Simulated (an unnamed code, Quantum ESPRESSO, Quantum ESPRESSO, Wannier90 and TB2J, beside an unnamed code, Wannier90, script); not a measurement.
# MnPd: exchange couplings from Wannier functions

Aim: the exchange couplings of MnPd from a Wannier model by TB2J, checked against a sum over the plane-wave states themselves.

Program: Quantum ESPRESSO, Wannier90 and TB2J, beside the unnamed code. Level of theory: PBE, plane waves, collinear spins. Results are calculated unless marked as measured.

In doubt: a PseudoDojo file used here is known to give poor structures and forces, which bears on pressures, cells, forces and phonons.

## Step 1: Set-up

Symmetry: P4/mmm, No. 123, tetragonal system. Conventional cell: a = 2.877 Å, b = 2.877 Å, c = 3.585 Å, α = 90.00°, β = 90.00°, γ = 90.00°. Mn has 8 Pd at 2.71 Å and 4 Mn at 2.88 Å nearest. Nearest to Pd lie 8 Mn at 2.71 Å and 4 Pd at 2.88 Å. Farther neighbours are not listed.

The cell is taken from the Crystallography Open Database. 

## Step 2: Self-consistent run

Isotropic couplings come from the two spin channels of a collinear state, so this run has no spin–orbit coupling. It also sets the energy scale for the windows.

Starting order: parallel moments.

scf.in

```
&control
  calculation = 'scf', prefix = 'w', outdir = './tmp', pseudo_dir = './pseudo'
/
&system
  ibrav = 0, nat = 2, ntyp = 2
  ecutwfc = 82
  occupations = 'smearing', smearing = 'fd', degauss = 0.003675
  nbnd = 29
  nspin = 2
  starting_magnetization(1) = 0.350
/
&electrons
  conv_thr = 1e-09, mixing_beta = 0.4, mixing_mode = 'plain', electron_maxstep = 100
/
CELL_PARAMETERS angstrom
 2.87700000 0.00000000 0.00000000
 0.00000000 2.87700000 0.00000000
 0.00000000 0.00000000 3.58500000
ATOMIC_SPECIES
 Mn 1.0 Mn.upf
 Pd 1.0 Pd.upf
ATOMIC_POSITIONS crystal
 Mn 0.00000000 0.00000000 0.00000000
 Pd 0.50000000 0.50000000 0.50000000
K_POINTS automatic
 7 7 6 0 0 0
```

Run with:

```
OMP_NUM_THREADS=1 mpirun -n 4 pw.x -nk 4 -in scf.in > scf.out
```

The program printed:

```text
[excerpt: banner, timings and solver notes left out]
Program PWSCF v.7.5 starts
     bravais-lattice index     =            0
     lattice parameter (alat)  =       5.4367  a.u.
     unit-cell volume          =     200.2468 (a.u.)^3
     number of atoms/cell      =            2
     number of atomic types    =            2
     number of electrons       =        33.00
     number of Kohn-Sham states=           29
     kinetic-energy cutoff     =      82.0000  Ry
     charge density cutoff     =     328.0000  Ry
     scf convergence threshold =      1.0E-09
     mixing beta               =       0.4000
     number of iterations used =            8  plain     mixing
     Exchange-correlation= PBE
                           (   1   4   3   4   0   0   0)
     celldm(1)=   5.436742  celldm(2)=   0.000000  celldm(3)=   0.000000
     celldm(4)=   0.000000  celldm(5)=   0.000000  celldm(6)=   0.000000
     crystal axes: (cart. coord. in units of alat)
               a(1) = (   1.000000   0.000000   0.000000 )
               a(2) = (   0.000000   1.000000   0.000000 )
               a(3) = (   0.000000   0.000000   1.246090 )
     reciprocal axes: (cart. coord. in units 2 pi/alat)
               b(1) = (  1.000000  0.000000  0.000000 )
               b(2) = (  0.000000  1.000000  0.000000 )
               b(3) = (  0.000000  0.000000  0.802510 )
     PseudoPot. # 1 for Mn read from file:
     ./pseudo/Mn.upf
     Pseudo is Norm-conserving + core correction, Zval = 15.0
     Generated using ONCVPSP code by D. R. Hamann
     PseudoPot. # 2 for Pd read from file:
     ./pseudo/Pd.upf
     Pseudo is Norm-conserving + core correction, Zval = 18.0
     Generated using ONCVPSP code by D. R. Hamann
     atomic species   valence    mass     pseudopotential
     Mn               15.00     1.00000     Mn( 1.00)
     Pd               18.00     1.00000     Pd( 1.00)
     Starting magnetic structure
     atomic species   magnetization
     Mn              0.350
     Pd              0.000
     16 Sym. Ops., with inversion, found
   Cartesian axes
     site n.     atom                  positions (alat units)
         1        Mn     tau(   1) = (   0.0000000   0.0000000   0.0000000  )
         2        Pd     tau(   2) = (   0.5000000   0.5000000   0.6230448  )
     number of k points=    40  Fermi-Dirac smearing, width (Ry)=  0.0037
[... cut ...]
          k = 0.4286 0.4286 0.0000 (  2525 PWs)   bands (ev):
   -66.9560 -59.6357 -32.7479 -32.7478 -32.7072 -28.3337 -28.3329 -28.2472
    12.4505  13.3726  13.5522  13.5815  16.4974  17.8758  18.8517  19.2269
    19.7912  19.8919  19.9819  20.9958  26.3532  27.5531  30.4307  30.5591
    31.0190  31.8533  37.3175  38.1414  38.7432
          k = 0.4286 0.4286 0.1338 (  2505 PWs)   bands (ev):
   -66.9559 -59.6356 -32.7470 -32.7470 -32.7097 -28.3345 -28.3339 -28.2489
    12.5811  13.5473  13.5545  13.7362  16.4503  17.4942  18.3106  18.4964
    19.8740  20.2919  20.8349  21.8740  26.3668  27.6084  28.0586  30.0994
    30.3119  31.8001  37.6893  38.3835  40.7460
          k = 0.4286 0.4286 0.2675 (  2515 PWs)   bands (ev):
   -66.9558 -59.6355 -32.7456 -32.7451 -32.7148 -28.3362 -28.3360 -28.2524
    12.8671  13.4907  13.5390  14.7305  16.3253  16.9410  17.4720  17.8774
    19.8182  20.3651  22.4313  23.7466  25.7973  26.5008  27.8391  28.1448
    28.4400  30.5717  39.7806  40.8627  44.3533
          k = 0.4286 0.4286-0.4013 (  2526 PWs)   bands (ev):
   -66.9557 -59.6354 -32.7449 -32.7442 -32.7174 -28.3373 -28.3368 -28.2543
    13.0388  13.4335  13.5359  15.8570  16.2463  16.3871  16.7958  17.6906
    19.7739  20.3784  23.9751  24.0986  25.8829  25.9579  26.9428  27.0984
    28.7447  29.2085  42.4729  43.4119  43.8636
     the Fermi energy is    17.4947 ev
!    total energy              =    -488.84844709 Ry
     estimated scf accuracy    <          5.8E-10 Ry
     smearing contrib. (-TS)   =      -0.00053488 Ry
     internal energy E=F+TS    =    -488.84791221 Ry
     The total energy is F=E-TS. E is the sum of the following terms:
     one-electron contribution =    -178.00856528 Ry
     hartree contribution      =     108.38187595 Ry
     xc contribution           =     -79.07770485 Ry
     ewald contribution        =    -340.14351803 Ry
     total magnetization       =     4.39 Bohr mag/cell
     absolute magnetization    =     4.50 Bohr mag/cell
     convergence has been achieved in  13 iterations
     XML data file, charge density, pseudopotentials, collected wavefunctions
     Called by init_run:
     Called by electrons:
     Called by c_bands:
     Called by *egterg:
     Called by h_psi:
                                        0.00s GPU  (     850 calls)
     General routines
     Parallel routines
=------------------------------------------------------------------------------=
   JOB DONE.
=------------------------------------------------------------------------------=
=------------------------------------------------------------------------------=
   JOB DONE.
=------------------------------------------------------------------------------=
```

The job ended after 18 s (4 MPI ranks of Arm Neoverse V2, shared host; 71 s of CPU time).

Numbers from this step:

* Fermi energy: 17.49 eV
* magnetization: 4.39 μB
* absolute magnetization: 4.5 μB

Spin moment in the sphere by atom:

```tsv
atom	spin moment in the sphere (μB)
Mn1	3.94
Pd2	0.35
```

The run ends ferromagnetic, in the typed pattern.

## Step 3: Non-self-consistent run

This interface needs every point of a uniform mesh, without symmetry, and many empty states for the outer window.

nscf.in

```
&control
  calculation = 'nscf', prefix = 'w', outdir = './tmp', pseudo_dir = './pseudo', verbosity = 'low'
/
&system
  ibrav = 0, nat = 2, ntyp = 2
  ecutwfc = 82
  occupations = 'smearing', smearing = 'fd', degauss = 0.003675
  nbnd = 46
  nspin = 2
  starting_magnetization(1) = 0.350
  nosym = .true., noinv = .true.
/
&electrons
  conv_thr = 1e-09, mixing_beta = 0.4, mixing_mode = 'plain', electron_maxstep = 100, diago_full_acc = .true.
/
CELL_PARAMETERS angstrom
 2.87700000 0.00000000 0.00000000
 0.00000000 2.87700000 0.00000000
 0.00000000 0.00000000 3.58500000
ATOMIC_SPECIES
 Mn 1.0 Mn.upf
 Pd 1.0 Pd.upf
ATOMIC_POSITIONS crystal
 Mn 0.00000000 0.00000000 0.00000000
 Pd 0.50000000 0.50000000 0.50000000
K_POINTS crystal
100
 0.0000000000 0.0000000000 0.0000000000 0.01000000
 0.0000000000 0.0000000000 0.2500000000 0.01000000
 0.0000000000 0.0000000000 0.5000000000 0.01000000
 ... (the rest of the uniform mesh)
```

Run with:

```
OMP_NUM_THREADS=1 mpirun -n 4 pw.x -nk 4 -in nscf.in > nscf.out
```

The program printed:

```text
[excerpt: banner, timings and solver notes left out]
[banner, memory and clock lines left out]
     bravais-lattice index     =            0
     lattice parameter (alat)  =       5.4367  a.u.
     unit-cell volume          =     200.2468 (a.u.)^3
     number of atoms/cell      =            2
     number of atomic types    =            2
     number of electrons       =        33.00
     number of Kohn-Sham states=           46
     kinetic-energy cutoff     =      82.0000  Ry
     charge density cutoff     =     328.0000  Ry
[...]
new r_m :   0.3888 (alat units)  2.1136 (a.u.) for type    2
     The potential is recalculated from file :
     ./tmp/w.save/charge-density
     Starting wfcs are   19 randomized atomic wfcs +   27 random wfcs
     Band Structure Calculation
     End of band structure calculation
     Number of k-points >= 100: set verbosity='high' to print the bands.
     the Fermi energy is    17.4311 ev
     (compare with:    17.4947 eV, computed in scf)
     XML data file, pseudopotentials, collected wavefunctions
                                        0.00s GPU  (    1727 calls)
                                        0.00s GPU  (    1727 calls)
```

It took 42 s on 4 MPI ranks; 2.8 min of CPU time.

## Step 4: The interface to Wannier90, spin up

Overlaps and projections are written for Wannier90; the same call with spin_component = 'down' serves the other channel.

pw2wan.in

```
&inputpp
  outdir = './tmp', prefix = 'w', seedname = 'w_up'
  write_mmn = .true., write_amn = .true., spin_component = 'up'
/
```

Run with:

```
OMP_NUM_THREADS=1 mpirun -n 4 pw2wannier90.x -in pw2wan.in > pw2wannier90_up.out
```

The program printed:

```text
[excerpt: banner, timings and solver notes left out]
[banner, memory and clock lines left out]
     Reading nscf_save data
     ./tmp/w.save/
     IMPORTANT: XC functional enforced from input :
     Exchange-correlation= PBE
                           (   1   4   3   4   0   0   0)
     Any further DFT definition will be discarded
     Please, verify this is what you really want
     Reading collected, re-writing distributed wavefunctions
      Spin CASE ( up )
  Wannier mode is: standalone
  -----------------
  *** Reading nnkp
  -----------------
[...]
[... cut ...]
    0.500000    0.500000    0.623045  2  4  1    1.000000
    0.500000    0.500000    0.623045  2  5  1    1.000000
  Reading data about k-point neighbours
  All neighbours are found
  Opening pp-files
  *** Compute  A projections
  Number of local k points =      200
  AMN calculated
  ---------------
  *** Compute  M
  ---------------
  Number of local k points =      200
  MMN calculated
  *** Orbital terms are not computed
  *** SHC terms are not computed
  ----------------
  *** Write bands
  ----------------
  *** Plot info is not printed
  *** Parity info is not printed
  ------------
  *** Stop pp
  ------------
     Internal routines:
     Internal routines:
```

The job ended after 12 s (4 MPI ranks; 49 s of CPU time).

## Step 5: Wannier90, spin up

The subspace is chosen for smoothness across the zone with the frozen states kept; with no localisation steps the functions are the projections of the trial orbitals on that subspace.

w_up.win

```
num_wann = 18
num_bands = 38
exclude_bands = 1-8
dis_win_max = 61.99
dis_froz_max = 20.49
dis_num_iter = 200
dis_conv_tol = 1e-7
dis_mix_ratio = 0.8
num_iter = 0
conv_tol = 1e-6
conv_window = 4
num_print_cycles = 50
guiding_centres = true
write_hr = true
write_xyz = true
begin projections
f=0.000000,0.000000,0.000000:s;p;d
f=0.500000,0.500000,0.500000:s;p;d
end projections
begin unit_cell_cart
ang
 2.87700000 0.00000000 0.00000000
 0.00000000 2.87700000 0.00000000
 0.00000000 0.00000000 3.58500000
end unit_cell_cart
begin atoms_frac
Mn 0.00000000 0.00000000 0.00000000
Pd 0.50000000 0.50000000 0.50000000
end atoms_frac
mp_grid = 5 5 4
begin kpoints
 0.0000000000 0.0000000000 0.0000000000
 0.0000000000 0.0000000000 0.2500000000
 0.0000000000 0.0000000000 0.5000000000
 ... (the rest of the uniform mesh)
end kpoints
```

Run with:

```
OMP_NUM_THREADS=1 mpirun -n 4 wannier90.x w_up > wannier90_up.out
```

The program printed:

```text
[excerpt: banners, tables of k-points and intermediate centres left out]
                                    SYSTEM
                                    ------
                              Lattice Vectors (Ang)
                    a_1     2.877000   0.000000   0.000000
                    a_2     0.000000   2.877000   0.000000
                    a_3     0.000000   0.000000   3.585000
                   Unit Cell Volume:      29.67351  (Ang^3)
                        Reciprocal-Space Vectors (Ang^-1)
                    b_1     2.183936   0.000000   0.000000
[...]
 All done: wannier90 exiting
```

Numbers from this step:

```
gauge-invariant spread : 11.76 Å²
diagonal spread        : 0 Å²
off-diagonal spread    : 8.912 Å²
total spread           : 20.67 Å²
```

Interpolated by postw90 (geninterp) along a path through the zone, the model misses the run's bands near the Fermi energy by 21 meV r.m.s. (106 meV at most).

## Step 6: Wannier90, spin down

w_dn.win is the same file as w_up.win; the overlaps are those of the other spin channel.

Run with:

```
OMP_NUM_THREADS=1 mpirun -n 4 wannier90.x w_dn > wannier90_dn.out
```

The program printed:

```text
[excerpt: banners, tables of k-points and intermediate centres left out]
                                    SYSTEM
                                    ------
                              Lattice Vectors (Ang)
                    a_1     2.877000   0.000000   0.000000
                    a_2     0.000000   2.877000   0.000000
                    a_3     0.000000   0.000000   3.585000
                   Unit Cell Volume:      29.67351  (Ang^3)
                        Reciprocal-Space Vectors (Ang^-1)
                    b_1     2.183936   0.000000   0.000000
[...]
 All done: wannier90 exiting
```

This step gave:

| Quantity | Value |
| --- | --- |
| gauge-invariant spread | 12.09 Å² |
| diagonal spread | 0 Å² |
| off-diagonal spread | 9.221 Å² |
| total spread | 21.31 Å² |

Interpolated by postw90 (geninterp) along a path through the zone, the model misses the run's bands near the Fermi energy by 21 meV r.m.s. (82 meV at most).

(Continued in part 2 of 2.)

[Logs and program files are shortened in this print: banners, set-up blocks, solver, clock and traceback lines can be left out without a mark of their own.]

[Logs are printed without paths, hosts, clocks, repeated set-up lines and the standing remarks that a program may print on its own settings, such as how far it seeks lower states.]

[Hosts, paths, dates, database ids (printed as entryN), source tags and the programs' standing remarks are cut or masked in the printed files.]

[Where a cell is said to come from a database of computed structures, the database is the Materials Project.]

[Lattice constants of own cells that a recipe calls measured were typed without a cited source.]
